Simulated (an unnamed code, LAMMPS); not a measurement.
# A ladder of settings on rapidly quenched Si24Mg76 (at. %) (110 atoms)

Aim: see how far forces, energy and pressure of rapidly quenched Si24Mg76 (at. %) (110 atoms) move when the settings change, and what each change costs. A setting counts as converged where the r.m.s. difference of forces stays under 1 % of the r.m.s. force.

Calculated with the unnamed code; Kohn-Sham DFT, PBE, PAW (set soft_2), plane waves.

## 1. The starting structure

The cell holds 110 atoms: 26 Si and 84 Mg. Cell: a = 13.636 Å, b = 13.636 Å, c = 13.636 Å, α = 90.0°, β = 90.0°, γ = 90.0°. 110 atoms (26 Si, 84 Mg) placed at random at 1.75 g/cm³, melted at 2000 K for 10 ps at fixed volume with the MEAM Al-Si-Mg-Cu-Fe potential (Jelinek et al., Phys. Rev. B 85, 245102 (2012)). Quenched from 2000 K to 300 K at 5 K/ps and zero pressure, held 5 ps.

Limits known from the start: The quench rate of 5 K/ps far exceeds what a furnace or splat quench reaches, so expect more defects and frozen-in strain than in a real sample. The network of bonds at the start is that of the classical potential that made the cell, and needn't be the one that DFT or experiment would give. Only the Γ point is sampled in the main run, in a cell whose shortest periodic width is 14 Å.

## 2. Making the structure

A classical potential makes the cell.

This step: classical MD, MEAM Al-Si-Mg-Cu-Fe potential (Jelinek et al., Phys. Rev. B 85, 245102 (2012)) (LAMMPS 22 Jul 2025 - Update 4).

Contents of in.lmp:

```
# melt-quench of Si26Mg84
units metal
atom_style atomic
boundary p p p
region box block 0 13.8036 0 13.8036 0 13.8036
create_box 2 box
mass 1 28.0850   # Si
mass 2 24.3050   # Mg
create_atoms 1 random 26 119203 NULL overlap 2.07 maxtry 2000
create_atoms 2 random 84 119210 NULL overlap 2.07 maxtry 2000
pair_style meam
pair_coeff * * library.meam AlS SiS MgS CuS FeS AlSiMgCuFe.meam SiS MgS
neigh_modify delay 0 every 1 check yes
thermo_style custom step time temp pe press density
thermo_modify norm yes
timestep 0.002
thermo 100
min_style cg
minimize 1e-4 1e-4 200 2000
reset_timestep 0
velocity all create 2000 119204 mom yes dist gaussian
fix lim all nve/limit 0.05
fix lan all langevin 2000 2000 0.2 119205 zero yes
thermo 500
run 1000 post no
unfix lim
unfix lan
thermo 833
fix md all nvt temp 2000 2000 0.2
run 5000 post no
unfix md
thermo 17000
fix md all npt temp 2000 300 0.2 iso 0 0 2
run 170000 post no
unfix md
thermo 1250
fix md all npt temp 300 300 0.2 iso 0 0 2
run 2500 post no
unfix md
write_dump all custom glass.dump id type xs ys zs modify sort id
```

Started as:

```
$ lmp -in in.lmp -log none -nocite
```

Numbers of over 12 decimals in the logs are rounded to 6 here.

Log:

```text
LAMMPS (22 Jul 2025 - Update 4)
Created orthogonal box = (0 0 0) to (13.8036 13.8036 13.8036)
Created 26 atoms
Created 84 atoms
   Step          Time           Temp          PotEng         Press         Density
         0   0              0             -1.0020844      146625.2       1.7500184
        46   0.092          0             -2.017072       1478.9668      1.7500184
Minimization stats:
  Stopping criterion = energy tolerance
  Energy initial, next-to-last, final =
     -1.00208440246521  -2.01706423390739  -2.01707202006125
  Force two-norm initial, final = 48.721357 2.8547408
[... 14 lines left out ...]
[... 1 line left out ...]
   Step          Time           Temp          PotEng         Press         Density
[... 12 lines left out ...]
   Step          Time           Temp          PotEng         Press         Density
    176000   352            294.92883     -2.1493296     -2305.9065      1.8333301
    176250   352.5          302.50159     -2.1597942     -277.70273      1.8420984
    177500   355            270.41714     -2.1536738     -3129.7337      1.8303363
    178500   357            317.67984     -2.1499295     -6566.8127      1.8153491
```

## 3. Plane-wave single point

This run is the reference for what follows, at a cutoff of 420 eV.

Contents of input.yaml:

```yaml
crystal:
  lattice:
    - [13.63599, 0.0, 0.0]
    - [0.0, 13.63599, 0.0]
    - [0.0, 0.0, 13.63599]
  atoms:
    - { symbol: Si, position: [0.70299, 0.045, 0.03829] }
    - { symbol: Si, position: [0.53773, 0.94667, 0.84923] }
    - { symbol: Si, position: [0.44605, 0.40877, 0.16538] }
    - { symbol: Si, position: [0.35184, 0.6164, 0.62943] }
    - { symbol: Si, position: [0.47756, 0.22869, 0.5554] }
    - { symbol: Si, position: [0.765, 0.21962, 0.26229] }
    - { symbol: Si, position: [0.90295, 0.43666, 0.01339] }
    - { symbol: Si, position: [0.04866, 0.67461, 0.5215] }
    - { symbol: Si, position: [0.87662, 0.82354, 0.79554] }
    - { symbol: Si, position: [0.53225, 0.88062, 0.63955] }
    - { symbol: Si, position: [0.13887, 0.30314, 0.0497] }
    - { symbol: Si, position: [0.30474, 0.39928, 0.40933] }
    - { symbol: Si, position: [0.36729, 0.12005, 0.88693] }
    - { symbol: Si, position: [0.47177, 0.61052, 0.44209] }
    - { symbol: Si, position: [0.01741, 0.05989, 0.53934] }
    - { symbol: Si, position: [0.18335, 0.62618, 0.25424] }
    - { symbol: Si, position: [0.71443, 0.66971, 0.09547] }
    - { symbol: Si, position: [0.27922, 0.46004, 0.01815] }
    - { symbol: Si, position: [0.83112, 0.76675, 0.46373] }
    - { symbol: Si, position: [0.27295, 0.98162, 0.12809] }
    - { symbol: Si, position: [0.19675, 0.72987, 0.89082] }
    - { symbol: Si, position: [0.66243, 0.3413, 0.84846] }
    - { symbol: Si, position: [0.96564, 0.37484, 0.33002] }
    - { symbol: Si, position: [0.10192, 0.34985, 0.71437] }
    - { symbol: Si, position: [0.88258, 0.83349, 0.18659] }
    - { symbol: Si, position: [0.83083, 0.44369, 0.60706] }
    - { symbol: Mg, position: [0.75125, 0.88724, 0.62581] }
    - { symbol: Mg, position: [0.15375, 0.04683, 0.37847] }
    - { symbol: Mg, position: [0.25627, 0.39322, 0.22116] }
    - { symbol: Mg, position: [0.98619, 0.71172, 0.3223] }
    - { symbol: Mg, position: [0.73455, 0.9975, 0.83995] }
    - { symbol: Mg, position: [0.57391, 0.1564, 0.91303] }
    - { symbol: Mg, position: [0.80268, 0.41089, 0.20697] }
    - { symbol: Mg, position: [0.69899, 0.53236, 0.76638] }
    - { symbol: Mg, position: [0.20452, 0.63815, 0.06043] }
    - { symbol: Mg, position: [0.24931, 0.30917, 0.85341] }
    - { symbol: Mg, position: [0.46696, 0.26616, 0.76945] }
    - { symbol: Mg, position: [0.28659, 0.22305, 0.63079] }
    - { symbol: Mg, position: [0.4944, 0.3044, 0.36132] }
    - { symbol: Mg, position: [0.72379, 0.96761, 0.39724] }
    - { symbol: Mg, position: [0.66098, 0.76313, 0.79759] }
    - { symbol: Mg, position: [0.39476, 0.62819, 0.94196] }
    - { symbol: Mg, position: [0.58494, 0.08284, 0.66985] }
    - { symbol: Mg, position: [0.16065, 0.10518, 0.9574] }
    - { symbol: Mg, position: [0.64412, 0.34334, 0.64388] }
    - { symbol: Mg, position: [0.54674, 0.66208, 0.62785] }
    - { symbol: Mg, position: [0.7415, 0.69509, 0.28896] }
    - { symbol: Mg, position: [0.19772, 0.77016, 0.64979] }
    - { symbol: Mg, position: [0.78182, 0.34442, 0.43686] }
    - { symbol: Mg, position: [0.89483, 0.62392, 0.13717] }
    - { symbol: Mg, position: [0.92853, 0.02903, 0.7435] }
    - { symbol: Mg, position: [0.78861, 0.83989, 0.00107] }
    - { symbol: Mg, position: [0.90849, 0.47423, 0.80128] }
    - { symbol: Mg, position: [0.8702, 0.5536, 0.41529] }
    - { symbol: Mg, position: [0.80878, 0.08921, 0.55425] }
    - { symbol: Mg, position: [0.08645, 0.92041, 0.83143] }
    - { symbol: Mg, position: [0.911, 0.02053, 0.97802] }
    - { symbol: Mg, position: [0.38152, 0.80211, 0.5188] }
    - { symbol: Mg, position: [0.09401, 0.47385, 0.92469] }
    - { symbol: Mg, position: [0.32203, 0.17245, 0.42894] }
    - { symbol: Mg, position: [0.09495, 0.50187, 0.38811] }
    - { symbol: Mg, position: [0.16771, 0.16201, 0.20186] }
    - { symbol: Mg, position: [0.39976, 0.78306, 0.7721] }
    - { symbol: Mg, position: [0.53164, 0.58192, 0.0942] }
    - { symbol: Mg, position: [0.16373, 0.81235, 0.19419] }
    - { symbol: Mg, position: [0.00561, 0.78578, 0.99953] }
    - { symbol: Mg, position: [0.29856, 0.9208, 0.92366] }
    - { symbol: Mg, position: [0.34747, 0.25653, 0.06279] }
    - { symbol: Mg, position: [0.06486, 0.9814, 0.14278] }
    - { symbol: Mg, position: [0.49048, 0.40121, 0.96928] }
    - { symbol: Mg, position: [0.46898, 0.49438, 0.77097] }
    - { symbol: Mg, position: [0.45886, 0.44818, 0.53771] }
    - { symbol: Mg, position: [0.39348, 0.10963, 0.24238] }
    - { symbol: Mg, position: [0.21952, 0.01823, 0.58921] }
    - { symbol: Mg, position: [0.12749, 0.28111, 0.41575] }
    - { symbol: Mg, position: [0.93348, 0.92605, 0.36117] }
    - { symbol: Mg, position: [0.49701, 0.75715, 0.29906] }
    - { symbol: Mg, position: [0.00028, 0.25956, 0.88792] }
    [... 26 atom lines left out ...]
    - { symbol: Mg, position: [0.86835, 0.66335, 0.62961] }
    - { symbol: Mg, position: [0.6242, 0.78484, 0.46765] }
    - { symbol: Mg, position: [0.23701, 0.44541, 0.58768] }
    - { symbol: Mg, position: [0.47914, 0.01798, 0.04852] }
    - { symbol: Mg, position: [0.84244, 0.04821, 0.18564] }
    - { symbol: Mg, position: [0.6461, 0.16899, 0.45383] }
kpoints:
  mp_grid: { grid: [1, 1, 1] }
hamiltonian:
  xc: pbe
scf:
  occupations: { method: methfessel_paxton, width: 0.15 }
output:
  forces: true
  stress: true
  populations: true
  dos:
    method: { smearing: { sigma: 0.15 } }
    de: 0.1
    projected: { site_lists: { Mg: [Mg], Si: [Si] } }
  eigenvalues: true
  write_density: true
  write_potential: true
  volumetric_format: npy
```

Started as:

```
$ dft run input.yaml --threads 4 --pin off --max-ram 15872MiB --backend cpu --events-out ev --progress --plain --runs-dir out
```

Log:

```text
Engine: dft, aarch64-unknown-linux-gnu
Pseudopotentials: kind: paw
Pseudopotential: Si, paw, valence charge 4, recommended cutoff 420 eV (normal), Si.paw
Pseudopotential: Mg, paw, valence charge 10, recommended cutoff 420 eV (normal), Mg.paw
[... 5 lines on functional and potentials left out ...]
Crystal: 110 atoms, lattice volume = 2535.479 Å³
Basis set: ecut = 420 eV, 49509 PW (Γ), exchange–correlation on 192×192×192 points (8 copies of the dense FFT grid, shifted against one another)
Bands: 582, of which v1, the nominal top of the filled ones, is band 472 counted from 1 (471 counted from 0)
Symmetry: 1 space group operations
Space group: P1 (ITA 1), of the structure as read, at distance tolerance 1.4e-4 Å
k-points: 1
[... 5 lines on functional and potentials left out ...]
Initial density: superposition of atomic densities (neutral atoms: chi_scale 0, normalization atom), corrected by the library's trained network
Initial wavefunctions: pseudopotential atomic-orbital guess
Functional: x = pbe(κ = 0.804, μ = 0.219515), c = pbe(β = 0.066725)
SCF iter   1: F=—  HF=-178113.474518 eV  |F-HF|=—  |Δ(HF+E_count)|=         —  Δρ=3.03e-3  dr2=1.64e0  ethr=1.77e-3  ⟨swp⟩=8.0  Hψ=2403  notcnv=0
preconditioner: auto → Kerker (q_TF=auto, 2.314 Å⁻¹)  [metal: Δε(μ)=0.083 eV  Ē_g=5.502 eV  σ=0.150 eV  W_gap=0.45  n_scr=514 (ndim 8)  ℏωp=12.2 eV  f_vac=0.000  D(μ)=44.88/eV (n_scr^D=250)]
SCF iter   2: F=—  HF=-178113.386018 eV  |F-HF|=—  |Δ(HF+E_count)|=   8.85e-2  S|Δr|=    0.00e0  Δρ=2.03e-3  dr2=7.70e-1  ethr=1.73e-4  ⟨swp⟩=1.0  Hψ=670  notcnv=0
SCF iter   3: F=—  HF=-178113.290774 eV  |F-HF|=—  |Δ(HF+E_count)|=   9.52e-2  S|Δr|=    0.00e0  Δρ=4.08e-4  dr2=1.15e-2  ethr=8.16e-5  ⟨swp⟩=2.0  Hψ=601  notcnv=0
SCF iter   4: F=—  HF=-178113.288962 eV  |F-HF|=—  |Δ(HF+E_count)|=   1.81e-3  S|Δr|=    0.00e0  Δρ=1.86e-4  dr2=2.63e-3  ethr=1.22e-6  ⟨swp⟩=2.0  Hψ=642  notcnv=0
SCF iter   5: F=—  HF=-178113.288504 eV  |F-HF|=—  |Δ(HF+E_count)|=   4.58e-4  S|Δr|=    0.00e0  Δρ=4.07e-5  dr2=1.09e-4  ethr=2.79e-7  ⟨swp⟩=2.0  Hψ=616  notcnv=0
SCF iter   6: F=—  HF=-178113.288489 eV  |F-HF|=—  |Δ(HF+E_count)|=   1.54e-5  S|Δr|=    0.00e0  Δρ=1.43e-5  dr2=1.31e-5  ethr=1.16e-8  ⟨swp⟩=2.0  Hψ=811  notcnv=0
SCF iter   7: F=—  HF=-178113.288915 eV  |F-HF|=—  |Δ(HF+E_count)|=   4.26e-4  S|Δr|=    0.00e0  Δρ=5.14e-6  dr2=1.43e-6  ethr=1.39e-9  ⟨swp⟩=2.0  Hψ=1043  notcnv=0
SCF iter   8: F=—  HF=-178113.288914 eV  |F-HF|=—  |Δ(HF+E_count)|=   2.53e-7  S|Δr|=    0.00e0  Δρ=1.74e-6  dr2=2.69e-7  ethr=1.52e-10  ⟨swp⟩=2.0  Hψ=965  notcnv=0
SCF iter   9: F=-178113.288914 eV  HF=-178113.288914 eV  |F-HF|=1.50e-8  |Δ(HF+E_count)|=   2.54e-8  S|Δr|=    0.00e0  Δρ=5.16e-7  dr2=2.60e-8  ethr=1.06e-11  ⟨swp⟩=13.0  Hψ=3879  notcnv=0
SCF 1 converged in 9 iterations: F = -178113.288914 eV  dr2 = 2.60e-8
  greatest PAW one-centre occupation: 1.000 electrons in one spin orbital (limit 2), on the Mg atom at site 50 (counted from 0), in its partial waves of l = 0
SCF converged after 9 iterations
Stability not checked: this state was not tested for a lower state beside it, because cold or Methfessel-Paxton smearing, or corrected tetrahedra, fill the levels in a way that the test cannot read (fill_not_monotonic; see scf.lower_state_search)
Free energy (F): -178113.288914 eV
Harris-Foulkes:  -178113.288914 eV  (|F-HF|=1.50e-8)
Internal energy: -178113.308821 eV  (E = F + TS)
E sigma→0 (E₀):  -178113.293891 eV
Entropy (-TS):   0.019906 eV (0.181 meV/atom)
Fermi energy:    5.560805 eV
Step filling:    the computed levels leave a gap of 0.0602 eV = 0.4 smearing widths at the electron count; against every level under it full and every level over it empty, smearing changes F+E_penalty+E_count by +37.146 meV and its σ→0 estimate by +32.170 meV
--- Per-component energies (eV) ---
  E_band       = -30166.876690
  E_kinetic    = 7260.873257
  E_local      = -142541.920512  (includes V_loc(G=0)·N_el)
  E_nonlocal   = 8708.783557
  E_hartree    = 51557.158261
  E_xc         = -3793.291092
  E_vxc        = -4255.601200  (∫ρ·V_xc dr)
  E_paw        = -37903.085231  (= ΣΔE_a)
  E_vpaw       = -2453.322139  (= ΣTr[D̂ρ^β])
  E_aug_tail   = -0.000060  (compensation charges beyond the density's cutoff)
  E_ewald      = -61401.827001
  E_smearing   = 0.019906  (= −TS)
  E_closure    = 0.000000  (closes the sum)
  Σ components = -178113.288914   (vs F -178113.288914, Δ=0.00e0)
--- Forces (eV/Å), atoms counted from 1 ---
  atom   1  Si     0.14031830    -0.24660867    -0.18462684
  atom   2  Si    -0.39817178    -0.29410372    -0.03505218
  atom   3  Si     0.85301304    -0.36276183    -0.23334396
  atom   4  Si     0.27233373    -0.01611355     0.16347232
  atom   5  Si     0.14434625     0.17395627     0.40387668
  atom   6  Si    -0.17076917     0.33084428     0.22835671
  atom   7  Si    -0.06238929    -0.05399222    -0.09177977
  atom   8  Si     0.14053586    -0.18008154    -0.14187478
  atom   9  Si    -0.06522076     0.04514286     0.33287700
  atom  10  Si     0.18811001    -0.25297686     0.10381516
  atom  11  Si     0.55902569     0.07267358     0.09604077
  atom  12  Si    -0.24580534    -0.22853480     0.10378368
  atom  13  Si     0.20229770     0.50047275     0.25377768
  atom  14  Si     0.52149373     1.08178327    -0.24297829
[...]
atom 109  Mg    -0.14753560    -0.05797468     0.32994077
  atom 110  Mg    -0.16311895     0.26158102    -0.35194497
  max |Σ_I F_I| component: 6.41e-6 eV/Å
--- Stress (GPa, compression-positive) ---
       -1.730785       0.469273      -0.023182
        0.469273      -2.393975      -0.037863
       -0.023182      -0.037863      -1.867978
  P = ⅓ Tr σ = -1.9976 GPa (-19.976 kbar)
--- Band table (eV) ---
  k-point 0: bands = ["-70.9447", "-70.9312", "-70.9158", "-70.9081", [... 566 levels ...], "9.0141", "9.0215", "9.0307", "9.1181", "9.1266", "9.1640", "9.1940", "9.2218", "9.2424", "9.2770", "9.3152", "9.3487"]
--- Löwdin populations: 110 sites ---
  site symbol       q [e]
     0     Si      5.8462
     1     Si      5.4267
     2     Si      5.7655
[...]
109     Mg      9.1969
  spilling = 0.029497 (of n_electrons = 944.000000)
```

Wall time 60 s (4 threads of Arm Neoverse V1, shared host); peak memory 3.6 GiB; 3.9 min of CPU time.

Numbers from this run:

* free energy: -178113.2889 eV
* free energy per atom: -1619.2117 eV/atom
* SCF cycles: 9
* pressure: -1.998 GPa
* r.m.s. force component: 0.3005 eV/Å
* longest force: 1.225 eV/Å
* Fermi energy: 5.561 eV
* levels partly filled by over 2 per cent: 7
* spilling of the projection: 0.0295

The r.m.s. force component of 0.30 eV/Å and the pressure of -2.0 GPa set the scale for the differences below.

(Part 1 of 3 ends here.)

[Logs are printed without paths, hosts, clocks, repeated set-up lines and the standing remarks that a program may print on its own settings, such as how far it seeks lower states.]

[Hosts, paths, dates, database ids (printed as entryN), source tags and the programs' standing remarks are cut or masked in the printed files.]
